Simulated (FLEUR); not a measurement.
# EuO: orders along a scan of the volume

Aim: follow the moments and order energies of EuO as the volume changes.

Calculated with FLEUR MaX-R8.1; LDA (VWN) with U = 6 eV on Eu f; all-electron FLAPW, Dirac cores, scalar-relativistic bands.

Report form: the programs' logs are mostly left out.

## (1) Starting point

Symmetry: Fm-3m, No. 225, cubic system. The conventional cell has a = 5.144 Å, b = 5.144 Å, c = 5.144 Å, α = 90.00°, β = 90.00°, γ = 90.00°. Eu has 6 O at 2.57 Å nearest. Nearest to O lie 6 Eu at 2.57 Å. Farther neighbours and most contacts between anions are not listed.

## (2) Factor 1, start ferro +

The scan starts at the cell as given. A Hubbard U acts on the open shell, since semilocal functionals spread its electrons too much.

All lengths change alike; the factor is that of the volume. Atoms keep their fractional places. Spheres, Kmax and the mesh are the same at all points, the spheres being those of the tightest cell. The file n_mmp_mat seeds the f occupations with whole cubic orbitals by Hund's first rule, so that the U acts from the first pass. inpgen writes inp.xml from crystal.txt; cutoffs, mixing, functional, smearing and local orbitals are then set in the file. The k list default-1 (kpts.xml, not shown) is a Γ-centred 8×8×8 mesh; where the ranks do not divide the number of points, some are split in two of half the weight.

inp.xml reads:

```
<?xml version="1.0" encoding="UTF-8" standalone="no"?>
<fleurInput fleurInputVersion="0.39">
   <comment>
      EuO
   </comment>
   <calculationSetup>
      <cutoffs Kmax="3.66" Gmax="11.0" GmaxXC="11.0" numbands="0"/>
      <scfLoop itmax="110" minDistance="0.0001" maxIterBroyd="15" imix="Anderson" alpha="0.05" precondParam="0.0" spinf="2.0" sdNocoIR="T"/>
      <coreElectrons ctail="T" frcor="F" kcrel="0" coretail_lmax="0"/>
      <xcFunctional name="vwn" relativisticCorrections="F"/>
      <magnetism jspins="2"/>
      <soc l_soc="F" theta="0.0" phi="0.0" spav="F"/>
      <expertModes spex="0" secvar="F"/>
      <geometryOptimization l_f="F" forcealpha="1.0" forcemix="BFGS" epsdisp="0.00001" epsforce="0.00001"/>
      <ldaU l_linMix="F" mixParam="0.05" spinf="1.0"/>
   </calculationSetup>
   <cell>
      <bzIntegration valenceElectrons="23.0" mode="hist" fermiSmearingEnergy="0.00183747">
         <kPointListSelection listName="default-1"/>
         <xi:include xmlns:xi="http://www.w3.org/2001/XInclude" href="kpts.xml"> </xi:include>
      </bzIntegration>
      <xi:include xmlns:xi="http://www.w3.org/2001/XInclude" href="sym.xml"> </xi:include>
      <bulkLattice scale="1.0">
         <bravaisMatrix>
            <row-1>    0.0000000000000000     4.8602811061649698     4.8602811061649698</row-1>
            <row-2>    4.8602811061649698     0.0000000000000000     4.8602811061649698</row-2>
            <row-3>    4.8602811061649698     4.8602811061649698     0.0000000000000000</row-3>
         </bravaisMatrix>
      </bulkLattice>
   </cell>
   <atomSpecies>
      <species name="Europium (7.000" element="Eu" atomicNumber="63">
         <mtSphere radius="2.8" gridPoints="925" logIncrement="0.014"/>
         <atomicCutoffs lmax="10" lnonsphr="8"/>
         <electronConfig flipSpins="F">
            <coreConfig>(1s1/2) (2s1/2) (2p1/2) (2p3/2) (3s1/2) (3p1/2) (3p3/2) (4s1/2) (3d3/2) (3d5/2) (4p1/2) (4p3/2) (4d3/2) (4d5/2)</coreConfig>
            <valenceConfig>(5s1/2) (5p1/2) (5p3/2) (6s1/2) (4f5/2) (4f7/2)</valenceConfig>
            <stateOccupation state="(4f5/2)" spinUp="3.0" spinDown="0.0"/>
            <stateOccupation state="(4f7/2)" spinUp="4.0" spinDown="0.0"/>
         </electronConfig>
         <energyParameters s="6" p="6" d="5" f="4"/>
         <ldaU l="3" U="6.0" J="0.0" l_amf="F"/>
         <lo type="SCLO" l="0" n="5" eDeriv="0"/>
         <lo type="SCLO" l="1" n="5" eDeriv="0"/>
      </species>
      <species name="Oxygen (O)" element="O" atomicNumber="8">
         <mtSphere radius="1.64" gridPoints="543" logIncrement="0.02"/>
         <atomicCutoffs lmax="6" lnonsphr="4"/>
         <electronConfig flipSpins="F">
            <coreConfig>(1s1/2)</coreConfig>
            <valenceConfig>(2s1/2) (2p1/2) (2p3/2)</valenceConfig>
            <stateOccupation state="(2p1/2)" spinUp="0.666667" spinDown="0.666667"/>
            <stateOccupation state="(2p3/2)" spinUp="1.333333" spinDown="1.333333"/>
         </electronConfig>
         <energyParameters s="2" p="2" d="3" f="4"/>
      </species>
   </atomSpecies>
   <atomGroups>
      <atomGroup species="Europium (7.000">
         <relPos label="                   1">.0000000000 .0000000000 .0000000000</relPos>
         <force calculate="T" relaxXYZ="TTT"/>
      </atomGroup>
      <atomGroup species="Oxygen (O)">
         <relPos label="                   2">1.000/2.000 1.000/2.000 1.000/2.000</relPos>
         <force calculate="T" relaxXYZ="TTT"/>
      </atomGroup>
   </atomGroups>
   <output dos="F" band="F" slice="F">
      <bandDOS minEnergy="-.5*Htr" maxEnergy="0.5*Htr" sigma="0.015" storeEVData="T"/>
      <plotting iplot="0" polar="F">
         <plot TwoD="T" vec1="  1.0  0.0  0.0" vec2="  0.0  1.0  0.0" vec3="  0.0  0.0  1.0" zero="  0.0  0.0  0.0" file="plot"/>
      </plotting>
      <moessbauerParams electricFieldGradient="F" isomerShift="F" coreHyperfine="F" valenceHyperfine="F"/>
   </output>
</fleurInput>
```

crystal.txt reads:

```
EuO
&input film=F cartesian=F /
0.00000000000  2.57195000000  2.57195000000
2.57195000000  0.00000000000  2.57195000000
2.57195000000  2.57195000000  0.00000000000
1.8897261246
1.0 1.0 1.0

2
63 0.00000000000  0.00000000000  0.00000000000 : 7.000
8 0.50000000000  0.50000000000  0.50000000000

&kpt div1=8 div2=8 div3=8 gamma=T /
```

On the command line:

```
OMP_NUM_THREADS=1 inpgen -f crystal.txt > inpgen.log  # inp.xml is then edited as shown
OMP_NUM_THREADS=1 mpirun -n 4 fleur_MPI > fleur.log
```

Elapsed: 7.9 s, on 4 MPI ranks of Arm Neoverse V2, shared host; peak memory 0.19 GiB; 31 s of CPU time.

This step gave:

```
free energy                                                       : -297149.4771 eV
program's band gap on this mesh (in a metal only a level spacing) : 0.1843 eV
magnetization                                                     : 7 μB
final state                                                       : ferromagnetic, with opposed induced moments
largest moment                                                    : 6.944 μB
```

After 18 cycles the largest moment stands at 6.94 μB.

## (3) Factor 1, start antiferro q=(0,1/2,1/2) +-

The k list default-1 (kpts.xml, not shown) is a Γ-centred 8×4×8 mesh.

Edit inp.xml of step 2 so:

```diff
@@ -17,3 +17,3 @@
    <cell>
-      <bzIntegration valenceElectrons="23.0" mode="hist" fermiSmearingEnergy="0.00183747">
+      <bzIntegration valenceElectrons="46.0" mode="hist" fermiSmearingEnergy="0.00183747">
          <kPointListSelection listName="default-1"/>
@@ -25,4 +25,4 @@
             <row-1>    0.0000000000000000     4.8602811061649698     4.8602811061649698</row-1>
-            <row-2>    4.8602811061649698     0.0000000000000000     4.8602811061649698</row-2>
-            <row-3>    4.8602811061649698     4.8602811061649698     0.0000000000000000</row-3>
+            <row-2>    9.7205622123299396     0.0000000000000000     9.7205622123299396</row-2>
+            <row-3>    9.7205622123299396     4.8602811061649698     4.8602811061649698</row-3>
          </bravaisMatrix>
@@ -39,2 +39,16 @@
             <stateOccupation state="(4f7/2)" spinUp="4.0" spinDown="0.0"/>
+         </electronConfig>
+         <energyParameters s="6" p="6" d="5" f="4"/>
+         <ldaU l="3" U="6.0" J="0.0" l_amf="F"/>
+         <lo type="SCLO" l="0" n="5" eDeriv="0"/>
+         <lo type="SCLO" l="1" n="5" eDeriv="0"/>
+      </species>
+      <species name="Europium (-7.000" element="Eu" atomicNumber="63">
+         <mtSphere radius="2.8" gridPoints="925" logIncrement="0.014"/>
+         <atomicCutoffs lmax="10" lnonsphr="8"/>
+         <electronConfig flipSpins="F">
+            <coreConfig>(1s1/2) (2s1/2) (2p1/2) (2p3/2) (3s1/2) (3p1/2) (3p3/2) (4s1/2) (3d3/2) (3d5/2) (4p1/2) (4p3/2) (4d3/2) (4d5/2)</coreConfig>
+            <valenceConfig>(5s1/2) (5p1/2) (5p3/2) (6s1/2) (4f5/2) (4f7/2)</valenceConfig>
+            <stateOccupation state="(4f5/2)" spinUp="0.0" spinDown="3.0"/>
+            <stateOccupation state="(4f7/2)" spinUp="0.0" spinDown="4.0"/>
          </electronConfig>
@@ -62,4 +76,12 @@
       </atomGroup>
+      <atomGroup species="Europium (-7.000">
+         <relPos label="                   2">.0000000000 1.000/2.000 .0000000000</relPos>
+         <force calculate="T" relaxXYZ="TTT"/>
+      </atomGroup>
       <atomGroup species="Oxygen (O)">
-         <relPos label="                   2">1.000/2.000 1.000/2.000 1.000/2.000</relPos>
+         <relPos label="                   3">1.000/2.000 .0000000000 1.000/2.000</relPos>
+         <force calculate="T" relaxXYZ="TTT"/>
+      </atomGroup>
+      <atomGroup species="Oxygen (O)">
+         <relPos label="                   4">1.000/2.000 1.000/2.000 1.000/2.000</relPos>
          <force calculate="T" relaxXYZ="TTT"/>
```

crystal.txt reads:

```
EuO
&input film=F cartesian=F /
0.00000000000  2.57195000000  2.57195000000
5.14390000000  0.00000000000  5.14390000000
5.14390000000  2.57195000000  2.57195000000
1.8897261246
1.0 1.0 1.0

4
63 0.00000000000  0.00000000000  0.00000000000 : 7.000
63 0.00000000000  0.50000000000  0.00000000000 : -7.000
8 0.50000000000  0.00000000000  0.50000000000
8 0.50000000000  0.50000000000  0.50000000000

&kpt div1=8 div2=4 div3=8 gamma=T /
```

Wall time 58 s (4 MPI ranks); peak memory 0.42 GiB; 3.9 min of CPU time.

Spin moment in the muffin-tin sphere by atom:

```
atom  spin moment in the muffin-tin sphere (μB)
 Eu1                                       6.91
 Eu2                                      -6.91
  O3                                       0.03
  O4                                      -0.03
```

This step gave:

| Quantity | Value |
| --- | --- |
| free energy | -594298.9098 eV |
| program's band gap on this mesh (in a metal only a level spacing) | 0.5845 eV |
| magnetization | 0 μB |
| final state | antiferromagnetic |

After 17 cycles the largest moment stands at 6.91 μB.

## (4) Factor 1.12, start ferro +

The farthest finished point is shown in full.

The k list default-1 (kpts.xml, not shown) is a Γ-centred 8×8×8 mesh.

Edit inp.xml of step 3 so:

```diff
@@ -17,3 +17,3 @@
    <cell>
-      <bzIntegration valenceElectrons="46.0" mode="hist" fermiSmearingEnergy="0.00183747">
+      <bzIntegration valenceElectrons="23.0" mode="hist" fermiSmearingEnergy="0.00183747">
          <kPointListSelection listName="default-1"/>
@@ -24,5 +24,5 @@
          <bravaisMatrix>
-            <row-1>    0.0000000000000000     4.8602811061649698     4.8602811061649698</row-1>
-            <row-2>    9.7205622123299396     0.0000000000000000     9.7205622123299396</row-2>
-            <row-3>    9.7205622123299396     4.8602811061649698     4.8602811061649698</row-3>
+            <row-1>    0.0000000000000000     5.0473961955122313     5.0473961955122313</row-1>
+            <row-2>    5.0473961955122313     0.0000000000000000     5.0473961955122313</row-2>
+            <row-3>    5.0473961955122313     5.0473961955122313     0.0000000000000000</row-3>
          </bravaisMatrix>
@@ -39,16 +39,2 @@
             <stateOccupation state="(4f7/2)" spinUp="4.0" spinDown="0.0"/>
-         </electronConfig>
-         <energyParameters s="6" p="6" d="5" f="4"/>
-         <ldaU l="3" U="6.0" J="0.0" l_amf="F"/>
-         <lo type="SCLO" l="0" n="5" eDeriv="0"/>
-         <lo type="SCLO" l="1" n="5" eDeriv="0"/>
-      </species>
-      <species name="Europium (-7.000" element="Eu" atomicNumber="63">
-         <mtSphere radius="2.8" gridPoints="925" logIncrement="0.014"/>
-         <atomicCutoffs lmax="10" lnonsphr="8"/>
-         <electronConfig flipSpins="F">
-            <coreConfig>(1s1/2) (2s1/2) (2p1/2) (2p3/2) (3s1/2) (3p1/2) (3p3/2) (4s1/2) (3d3/2) (3d5/2) (4p1/2) (4p3/2) (4d3/2) (4d5/2)</coreConfig>
-            <valenceConfig>(5s1/2) (5p1/2) (5p3/2) (6s1/2) (4f5/2) (4f7/2)</valenceConfig>
-            <stateOccupation state="(4f5/2)" spinUp="0.0" spinDown="3.0"/>
-            <stateOccupation state="(4f7/2)" spinUp="0.0" spinDown="4.0"/>
          </electronConfig>
@@ -76,12 +62,4 @@
       </atomGroup>
-      <atomGroup species="Europium (-7.000">
-         <relPos label="                   2">.0000000000 1.000/2.000 .0000000000</relPos>
-         <force calculate="T" relaxXYZ="TTT"/>
-      </atomGroup>
       <atomGroup species="Oxygen (O)">
-         <relPos label="                   3">1.000/2.000 .0000000000 1.000/2.000</relPos>
-         <force calculate="T" relaxXYZ="TTT"/>
-      </atomGroup>
-      <atomGroup species="Oxygen (O)">
-         <relPos label="                   4">1.000/2.000 1.000/2.000 1.000/2.000</relPos>
+         <relPos label="                   2">1.000/2.000 1.000/2.000 1.000/2.000</relPos>
          <force calculate="T" relaxXYZ="TTT"/>
```

crystal.txt reads:

```
EuO
&input film=F cartesian=F /
0.00000000000  2.67096704110  2.67096704110
2.67096704110  0.00000000000  2.67096704110
2.67096704110  2.67096704110  0.00000000000
1.8897261246
1.0 1.0 1.0

2
63 0.00000000000  0.00000000000  0.00000000000 : 7.000
8 0.50000000000  0.50000000000  0.50000000000

&kpt div1=8 div2=8 div3=8 gamma=T /
```

It took 9.1 s on 4 MPI ranks; peak memory 0.21 GiB.

Spin moment in the muffin-tin sphere by atom:

```
atom  spin moment in the muffin-tin sphere (μB)
 Eu1                                       6.95
  O2                                      -0.08
```

Numbers from this step:

```
free energy                                                       : -297149.2334 eV
program's band gap on this mesh (in a metal only a level spacing) : 0.7130 eV
magnetization                                                     : 7 μB
final state                                                       : ferromagnetic, with opposed induced moments
```

After 19 cycles the largest moment stands at 6.95 μB.

[end of part 1 of 2]

[Logs and program files are shortened in this print: banners, set-up blocks, solver, clock and traceback lines can be left out without a mark of their own.]

[Logs are printed without paths, hosts, clocks, repeated set-up lines and the standing remarks that a program may print on its own settings, such as how far it seeks lower states.]

[Hosts, paths, dates, database ids (printed as entryN), source tags and the programs' standing remarks are cut or masked in the printed files.]

[Where a cell is said to come from a database of computed structures, the database is the Materials Project.]
